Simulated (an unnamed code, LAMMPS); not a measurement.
# Liquid methanol at 298 K (180 atoms): cost and accuracy of settings

One fixed geometry of liquid methanol at 298 K (180 atoms) is solved on a ladder of settings. A setting counts as converged where the r.m.s. difference of forces stays under 1 % of the r.m.s. force.

Program: the unnamed code. Level of theory: Kohn-Sham DFT, PBE+D4, PAW (set soft_2), plane waves. Results are calculated unless marked as measured.

### 1. The starting structure

The cell holds 180 atoms: 30 C, 30 O and 120 H. Its edges and angles: a = 12.637 Å, b = 12.637 Å, c = 12.637 Å, α = 90.0°, β = 90.0°, γ = 90.0°. 30 methanol placed at random, at 0.791 g/cm³; overlaps pushed apart, then 10 ps at 398 K with MMFF94 bonds, angles, torsions, charges and radii (Halgren, J. Comput. Chem. 17, 490 (1996)) in harmonic and 12-6 forms. Snapshot after 20 ps at 298 K and fixed volume. The starting density is a measured one.

Limits known from the start: The network of contacts between molecules at the start is that of the classical potential that made the cell, and needn't be the one that DFT or experiment would give. Only the Γ point is sampled, in a cell whose shortest periodic width is 13 Å.

### 2. Making the structure

A classical potential makes the cell.

This step: classical MD, MMFF94 bonds, angles, torsions, charges and radii (Halgren, J. Comput. Chem. 17, 490 (1996)) in harmonic and 12-6 forms (LAMMPS 22 Jul 2025 - Update 4).

in.lmp

```
# liquid methanol
units real
atom_style full
boundary p p p
bond_style harmonic
angle_style harmonic
dihedral_style opls
improper_style harmonic
special_bonds lj 0 0 0.5 coul 0 0 0.75
read_data data.lmp
neigh_modify delay 0 every 1 check yes one 4000
comm_modify cutoff 12.0
timestep 0.5
thermo_style custom step time temp pe press density
thermo_modify norm yes
# push overlapping molecules apart
pair_style soft 2.6
pair_coeff * * 0.0
variable a equal ramp(1,60)
fix ad all adapt 1 pair soft a * * v_a
velocity all create 398 582235 mom yes dist gaussian
fix lim all nve/limit 0.03
fix lan all langevin 398 398 50 582236 zero yes
thermo 1000
run 3000 post no
unfix ad
pair_style lj/cut/coul/long 9.0
pair_modify mix arithmetic tail yes
pair_coeff 1 1 0.0678 3.3680   # C
pair_coeff 2 2 0.0763 3.0430   # O
pair_coeff 3 3 0.0216 2.5400   # H
pair_coeff 4 4 0.0100 1.2000   # H
kspace_style pppm 1.0e-4
thermo 100
# [... 16 lines left out ...]
compute msd all msd com yes
thermo 5000
fix md all nvt temp 298 298 100
run 20000 post no
print "== T298: mean square displacement over the hold $(c_msd[4]:%.2f) A^2"
unfix md
uncompute msd
write_dump all custom T298.dump id type xs ys zs modify sort id
```

Started as:

```sh
lmp -in in.lmp -log none -nocite
```

Numbers of over 12 decimals in the logs are rounded to 6 here.

Log:

```text
LAMMPS (22 Jul 2025 - Update 4)
Reading data file ...
  orthogonal box = (0 0 0) to (12.63682 12.63682 12.63682)
  180 atoms
  orthogonal box = (0 0 0) to (12.63682 12.63682 12.63682)
  150 bonds
  210 angles
  90 dihedrals
   Step          Time           Temp          PotEng         Press         Density
         0   0              398            0.27533693     8285.6844      0.79100009
      1000   500            369.1938       1.3933014      11874.37       0.79100009
      2000   1000           356.97371      1.4614221      16016.897      0.79100009
      3000   1500           410.29858      1.4251783      22128.878      0.79100009
3000 steps with 180 atoms
PPPM initialization ...
  G vector (1/distance) = 0.30218359
  grid = 8 8 8
  estimated relative force accuracy = 2.0172124e-05
   Step          Time           Temp          PotEng         Press         Density
      3000   1500           410.29858      0.6931385      789.9012       0.79100009
      3100   1550           410.29858     -1.1606445      3051.5509      0.79100009
      3200   1600           410.29858     -1.3976458      3143.1427      0.79100009
      3300   1650           410.29858     -1.4832072      2739.8846      0.79100009
300 steps with 180 atoms
Minimization stats:
[... 1 lines left out ...]
  Energy initial, next-to-last, final =
     0.693138498168649  -1.48268388347538  -1.48320723158748
  Force two-norm initial, final = 486.54587 12.507573
  Iterations, force evaluations = 300 597
   Step          Time           Temp          PotEng         Press         Density
         0   0              398           -1.4832072      2591.2356      0.79100009
      1000   500            370.76764     -0.45336236     1287.7174      0.79100009
      2000   1000           402.90831     -0.39771773    -5572.147       0.79100009
2000 steps with 180 atoms
   Step          Time           Temp          PotEng         Press         Density
      2000   1000           402.90831     -0.39771773    -5572.147       0.79100009
[... 5 lines left out ...]
10000 steps with 180 atoms
   Step          Time           Temp          PotEng         Press         Density
[... 4 lines left out ...]
5000 steps with 180 atoms
   Step          Time           Temp          PotEng         Press         Density
[... 2 lines left out ...]
     25000   24000          294.60805     -0.58900584    -1238.3485      0.79100009
     30000   29000          290.77612     -0.68589814     3123.7565      0.79100009
     35000   34000          302.73094     -0.75141644    -1981.4857      0.79100009
     37000   36000          301.48628     -0.65618151     5039.1265      0.79100009
20000 steps with 180 atoms
== T298: mean square displacement over the hold 28.20 A^2
```

The input also reads data.lmp (atoms, bonds and types; not printed here).

### 3. Plane-wave single point

The first run fixes the reference, at a cutoff of 420 eV.

input.yaml

```yaml
crystal:
  lattice:
    - [12.63682, 0.0, 0.0]
    - [0.0, 12.63682, 0.0]
    - [0.0, 0.0, 12.63682]
  atoms:
    - { symbol: C, position: [0.66559, 0.31068, 0.23987] }
    - { symbol: O, position: [0.67772, 0.39338, 0.31082] }
    - { symbol: H, position: [0.7244, 0.3119, 0.1739] }
    - { symbol: H, position: [0.67852, 0.24426, 0.28982] }
    - { symbol: H, position: [0.58755, 0.31175, 0.19872] }
    - { symbol: H, position: [0.62944, 0.45034, 0.28439] }
    - { symbol: C, position: [0.37186, 0.32157, 0.22998] }
    - { symbol: O, position: [0.26724, 0.28299, 0.24277] }
    - { symbol: H, position: [0.39994, 0.2859, 0.15844] }
    - { symbol: H, position: [0.36448, 0.4059, 0.21636] }
    - { symbol: H, position: [0.40874, 0.29755, 0.30214] }
    - { symbol: H, position: [0.24412, 0.31406, 0.30781] }
    - { symbol: C, position: [0.86398, 0.1133, 0.50361] }
    - { symbol: O, position: [0.82994, 0.0652, 0.4098] }
    - { symbol: H, position: [0.95307, 0.10494, 0.50618] }
    - { symbol: H, position: [0.836, 0.1933, 0.50796] }
    - { symbol: H, position: [0.83284, 0.0695, 0.56895] }
    - { symbol: H, position: [0.88436, 0.08049, 0.35728] }
    - { symbol: C, position: [0.7827, 0.54259, 0.86772] }
    - { symbol: O, position: [0.69435, 0.60781, 0.85301] }
    - { symbol: H, position: [0.81366, 0.51364, 0.79182] }
    - { symbol: H, position: [0.83843, 0.59197, 0.90906] }
    - { symbol: H, position: [0.75415, 0.47326, 0.90923] }
    - { symbol: H, position: [0.7047, 0.6346, 0.78179] }
    - { symbol: C, position: [0.16957, 0.94243, 0.35195] }
    - { symbol: O, position: [0.16266, 0.05206, 0.3536] }
    - { symbol: H, position: [0.10353, 0.90624, 0.30813] }
    - { symbol: H, position: [0.24585, 0.91056, 0.31666] }
    - { symbol: H, position: [0.17424, 0.91106, 0.43626] }
    - { symbol: H, position: [0.23449, 0.07711, 0.33406] }
    - { symbol: C, position: [0.3863, 0.60438, 0.41034] }
    - { symbol: O, position: [0.30069, 0.59653, 0.47838] }
    [... 142 atom lines left out ...]
    - { symbol: C, position: [0.89487, 0.76616, 0.09512] }
    - { symbol: O, position: [0.99599, 0.73628, 0.04977] }
    - { symbol: H, position: [0.9014, 0.81696, 0.16028] }
    - { symbol: H, position: [0.84064, 0.80055, 0.03679] }
    - { symbol: H, position: [0.85454, 0.69528, 0.13426] }
    - { symbol: H, position: [0.02367, 0.8033, 0.02474] }
kpoints:
  mp_grid: { grid: [1, 1, 1] }
hamiltonian:
  xc: pbe
  dispersion: d4
scf:
  occupations: { method: fixed }
output:
  forces: true
  stress: true
  populations: true
  dos:
    method: { smearing: { sigma: 0.08 } }
    de: 0.1
    projected: { site_lists: { C: [C], H: [H], O: [O] } }
  eigenvalues: true
  write_density: true
  write_potential: true
  volumetric_format: npy
```

Started as:

```sh
dft run input.yaml --threads 4 --pin off --max-ram 8192MiB --backend cpu --events-out ev --progress --plain --runs-dir out
```

Log:

```text
Engine: dft, aarch64-unknown-linux-gnu
Pseudopotentials: kind: paw
Pseudopotential: C, paw, valence charge 4, recommended cutoff 420 eV (normal), C.paw
Pseudopotential: O, paw, valence charge 6, recommended cutoff 420 eV (normal), O.paw
Pseudopotential: H, paw, valence charge 1, recommended cutoff 420 eV (normal), H.paw
Functional definition: PBE
  parameter kappa = 0.804
  parameter beta = 0.066725
  exchange = pbe_x(kappa = kappa, mu = beta*pi^2/3)
  correlation = pbe_c(beta = beta)
Crystal: 180 atoms, lattice volume = 2017.964 Å³
Basis set: ecut = 420 eV, 39223 PW (Γ), exchange–correlation on 180×180×180 points (8 copies of the dense FFT grid, shifted against one another)
Bands: 390, of which v1, the nominal top of the filled ones, is band 210 counted from 1 (209 counted from 0)
Symmetry: 1 space group operations
Space group: P1 (ITA 1), of the structure as read, at distance tolerance 1.3e-4 Å
k-points: 1
Non-local potential: C, projectors of the file, l = 0: 2, l = 1: 2, l = 2: 1
Non-local potential: O, projectors of the file, l = 0: 2, l = 1: 2, l = 2: 1
Non-local potential: H, projectors of the file, l = 0: 2, l = 1: 1
PAW form: soft (Blöchl's): semilocal exchange-correlation on the pseudo side does not see the compensation charge
PAW one-centre angular grid: C, 110 points (default); XC on 64 Gauss nodes
PAW one-centre angular grid: O, 110 points (default); XC on 64 Gauss nodes
PAW one-centre angular grid: H, 110 points (default); XC on 64 Gauss nodes
Initial density: superposition of atomic densities (neutral atoms: chi_scale 0, normalization atom), corrected by the library's trained network
Initial wavefunctions: pseudopotential atomic-orbital guess
Functional: x = pbe(κ = 0.804, μ = 0.219515), c = pbe(β = 0.066725)
SCF iter   1: F=—  HF=-26463.527138 eV  |F-HF|=—  |Δ(HF+E_count)|=         —  Δρ=4.36e-3  dr2=5.44e-1  ethr=1.77e-3  ⟨swp⟩=5.0  Hψ=1373  notcnv=0  defer=177
preconditioner: auto → Resta (q_TF=auto, 2.100 Å⁻¹)  ε∞=2.2  [insulator: Δε(μ)=4.457 eV  Ē_g=14.431 eV  n_scr=304 (ndim 8)  ℏωp=15.7 eV  f_vac=0.311  ε∞_Penn≈2.2]
SCF iter   2: F=—  HF=-26463.391294 eV  |F-HF|=—  |Δ(HF+E_count)|=   1.36e-1  Δρ=2.22e-3  dr2=1.22e-1  ethr=1.30e-4  ⟨swp⟩=2.0  Hψ=513  notcnv=0  defer=177
SCF iter   3: F=—  HF=-26463.375038 eV  |F-HF|=—  |Δ(HF+E_count)|=   1.63e-2  Δρ=9.91e-4  dr2=3.36e-2  ethr=2.92e-5  ⟨swp⟩=3.0  Hψ=410  notcnv=0  defer=178
SCF iter   4: F=—  HF=-26463.369294 eV  |F-HF|=—  |Δ(HF+E_count)|=   5.74e-3  Δρ=3.21e-4  dr2=3.07e-3  ethr=8.00e-6  ⟨swp⟩=3.0  Hψ=410  notcnv=0  defer=178
SCF iter   5: F=—  HF=-26463.368732 eV  |F-HF|=—  |Δ(HF+E_count)|=   5.62e-4  Δρ=1.58e-4  dr2=4.91e-4  ethr=7.31e-7  ⟨swp⟩=2.0  Hψ=633  notcnv=0  defer=178
SCF iter   6: F=—  HF=-26463.368609 eV  |F-HF|=—  |Δ(HF+E_count)|=   1.23e-4  Δρ=6.20e-5  dr2=6.18e-5  ethr=1.17e-7  ⟨swp⟩=2.0  Hψ=427  notcnv=0  defer=178
SCF iter   7: F=—  HF=-26463.368838 eV  |F-HF|=—  |Δ(HF+E_count)|=   2.30e-4  Δρ=1.83e-5  dr2=6.42e-6  ethr=1.47e-8  ⟨swp⟩=2.0  Hψ=425  notcnv=0  defer=177
SCF iter   8: F=—  HF=-26463.368838 eV  |F-HF|=—  |Δ(HF+E_count)|=   6.04e-7  Δρ=4.11e-6  dr2=4.86e-7  ethr=1.53e-9  ⟨swp⟩=2.0  Hψ=413  notcnv=0  defer=177
SCF iter   9: F=—  HF=-26463.368838 eV  |F-HF|=—  |Δ(HF+E_count)|=   3.09e-8  Δρ=2.55e-6  dr2=1.17e-7  ethr=2.38e-11  ⟨swp⟩=23.0  Hψ=3862  notcnv=0
SCF iter  10: F=-26463.368838 eV  HF=-26463.368838 eV  |F-HF|=1.20e-8  |Δ(HF+E_count)|=   2.82e-8  Δρ=1.00e-6  dr2=1.91e-8  ethr=2.38e-11  ⟨swp⟩=10.0  Hψ=2225  notcnv=0
SCF 1 converged in 10 iterations: F = -26463.368838 eV  dr2 = 1.91e-8
  greatest PAW one-centre occupation: 0.866 electrons in one spin orbital (limit 2), on the O atom at site 97 (counted from 0), in its partial waves of l = 0
WARN: The input density's exchange-correlation potential varies sharply where the density is thin. Do not read a vacuum level from v_tot or v_xc, or from such a field of the output density. On a cell that repeats whose density bears no net charge and no dipole along the vacuum's axis use v_es (v_loc + v_h of the components); [...]
SCF converged after 10 iterations
Free energy (F): -26463.368838 eV
Harris-Foulkes:  -26463.368838 eV  (|F-HF|=1.20e-8)
Internal energy: -26463.368838 eV  (E = F + TS)
E sigma→0 (E₀):  -26463.368838 eV
Fermi energy:    -1.585489 eV
--- Per-component energies (eV) ---
  E_band       = -3870.351269
  E_kinetic    = 9701.771328
  E_local      = -34464.072631  (includes V_loc(G=0)·N_el)
  E_nonlocal   = 2469.494866
  E_hartree    = 12894.109392
  E_xc         = -4724.425520
  E_vxc        = -5985.016220  (∫ρ·V_xc dr)
  E_paw        = -7808.330388  (= ΣΔE_a)
  E_vpaw       = -1380.656479  (= ΣTr[D̂ρ^β])
  E_aug_tail   = -0.087727  (compensation charges beyond the density's cutoff)
  E_ewald      = -4526.335607
  E_disp       = -5.492551  (pairwise vdW)
  E_smearing   = -0.000000  (= −TS)
  E_closure    = -0.000000  (closes the sum)
  Σ components = -26463.368838   (vs F -26463.368838, Δ=0.00e0)
--- Forces (eV/Å), atoms counted from 1 ---
  atom   1  C      0.01275276    -0.35119953    -1.58939848
  atom   2  O     -0.91160824     2.66610097     0.27938913
  atom   3  H      0.03874599    -0.02018241     0.35814260
  atom   4  H     -0.07315572    -1.62234344    -0.04070125
  atom   5  H      0.25090920    -0.23424515     0.57286617
  atom   6  H      0.49079752    -0.38766052     0.61832053
  atom   7  C     -1.34261087     0.38433620    -0.17638945
  atom   8  O     -1.02918591    -0.35051122    -1.17882555
  atom   9  H      0.82913469    -0.40490339    -0.44882977
  atom  10  H      0.63992132     0.60809901     0.20797436
  atom  11  H      1.53106705     0.17539161     0.41964181
  atom  12  H     -0.79623558     0.67443440     0.96453244
  atom  13  C      1.64198083    -0.73352728    -0.28661408
  atom  14  O     -0.97577054    -0.70832540    -0.36160680
[...]
atom 179  H      0.64493434     0.55739900    -0.98137768
  atom 180  H      0.72695524     0.18362490    -0.88475848
  max |Σ_I F_I| component: 8.74e-5 eV/Å
--- Stress (GPa, compression-positive) ---
        2.004980      -0.020011       0.551389
       -0.020011       2.614328       0.094234
        0.551389       0.094235       1.675541
  P = ⅓ Tr σ = 2.0983 GPa (20.983 kbar)
--- Band table (eV) ---
  k-point 0: bands = ["-22.9845", "-22.9667", "-22.5415", "-22.4414", [... 374 levels ...], "10.0268", "10.0474", "10.0660", "10.0836", "10.1233", "10.1312", "10.1644", "10.2003", "10.2447", "10.2745", "10.3009", "10.3447"]
--- Löwdin populations: 180 sites ---
  site symbol       q [e]
     0      C      4.2158
     1      O      6.5081
     2      H      0.8310
[...]
179      H      0.5938
  spilling = 0.014585 (of n_electrons = 420.000000)
```

Elapsed: 44 s, on 4 threads of Arm Neoverse V2, shared host; peak memory 2.5 GiB; 2.8 min of CPU time.

Reading the cycles: dr2 is the Hartree energy of the density residual (eV), the measure of convergence; HF is the Harris–Foulkes estimate of the energy, which meets the free energy F at convergence.

The program notes that the exchange-correlation potential is rough where the density is thin.

The run gave:

* free energy: -26463.3688 eV
* free energy per atom: -147.0187 eV/atom
* SCF cycles: 10
* pressure: 2.098 GPa
* r.m.s. force component: 0.824 eV/Å
* longest force: 5.054 eV/Å
* Fermi energy: -1.585 eV
* gap (highest filled to lowest empty level): 3.958 eV
* spilling of the projection: 0.01459

The r.m.s. force component of 0.82 eV/Å and the pressure of 2.1 GPa set the scale for the differences below.

### 4. Accuracy high

The program's preset is set to high. The cutoff stays at 420 eV, so this doesn't test the plane-wave basis.

Edit input.yaml of step 3 so:

```diff
@@ -23,4 +23,2 @@
   eigenvalues: true
-  write_density: true
-  write_potential: true
-  volumetric_format: npy
+accuracy: high
```

Log:

```text
[...]
Crystal: 180 atoms, lattice volume = 2017.964 Å³
Basis set: ecut = 420 eV, 39223 PW (Γ), exchange–correlation on 200×200×200 points (8 copies of the dense FFT grid, shifted against one another)
Bands: 390, of which v1, the nominal top of the filled ones, is band 210 counted from 1 (209 counted from 0)
Symmetry: 1 space group operations
[...]
k-points: 1
[...]
SCF iter   1: F=—  HF=-26463.527192 eV  |F-HF|=—  |Δ(HF+E_count)|=         —  Δρ=4.36e-3  dr2=5.44e-1  ethr=1.77e-3  ⟨swp⟩=5.0  Hψ=1373  notcnv=0  defer=177
[...]
SCF iter  10: F=-26463.368838 eV  HF=-26463.368838 eV  |F-HF|=1.17e-8  |Δ(HF+E_count)|=   3.09e-8  Δρ=9.93e-7  dr2=1.89e-8  ethr=2.38e-11  ⟨swp⟩=5.0  Hψ=1376  notcnv=0
SCF iter  11: F=-26463.368838 eV  HF=-26463.368838 eV  |F-HF|=6.22e-10  |Δ(HF+E_count)|=   3.66e-9  Δρ=2.20e-7  dr2=1.47e-9  ethr=1.00e-12  ⟨swp⟩=3.0  Hψ=1117  notcnv=0
SCF 1 converged in 11 iterations: F = -26463.368838 eV  dr2 = 1.47e-9
[...]
SCF converged after 11 iterations
Free energy (F): -26463.368838 eV
[...]
Internal energy: -26463.368838 eV  (E = F + TS)
E sigma→0 (E₀):  -26463.368838 eV
Fermi energy:    -1.585464 eV
[...]
Σ components = -26463.368838   (vs F -26463.368838, Δ=0.00e0)
--- Forces (eV/Å), atoms counted from 1 ---
  atom   1  C      0.01275440    -0.35120057    -1.58940186
  atom   2  O     -0.91159994     2.66610520     0.27940584
  atom   3  H      0.03874833    -0.02018484     0.35813954
  atom   4  H     -0.07315591    -1.62234843    -0.04070013
[...]
atom 180  H      0.72695226     0.18361255    -0.88475523
  max |Σ_I F_I| component: 2.08e-5 eV/Å
--- Stress (GPa, compression-positive) ---
        2.004988      -0.020010       0.551391
       -0.020010       2.614331       0.094234
        0.551391       0.094235       1.675545
  P = ⅓ Tr σ = 2.0983 GPa (20.983 kbar)
--- Band table (eV) ---
[...]
--- Löwdin populations: 180 sites ---
  site symbol       q [e]
     0      C      4.2158
     1      O      6.5081
     2      H      0.8310
[...]
179      H      0.5938
  spilling = 0.014585 (of n_electrons = 420.000000)
```

Wall time 46 s (4 threads); peak memory 2.6 GiB.

Forces differ from the reference by 0.01 meV/Å r.m.s., 0.0012 % of their size, well within a tolerance of 1 %.

(Continued in part 2 of 4.)

[Logs are printed without paths, hosts, clocks, repeated set-up lines and the standing remarks that a program may print on its own settings, such as how far it seeks lower states.]

[Hosts, paths, dates, database ids (printed as entryN), source tags and the programs' standing remarks are cut or masked in the printed files.]

[The MMFF94 radii named for the starting cell were scaled by 0.96; in molecules described by MMFF94, hydrogen bound to N, O or S took a small fixed 12-6 site in their place.]
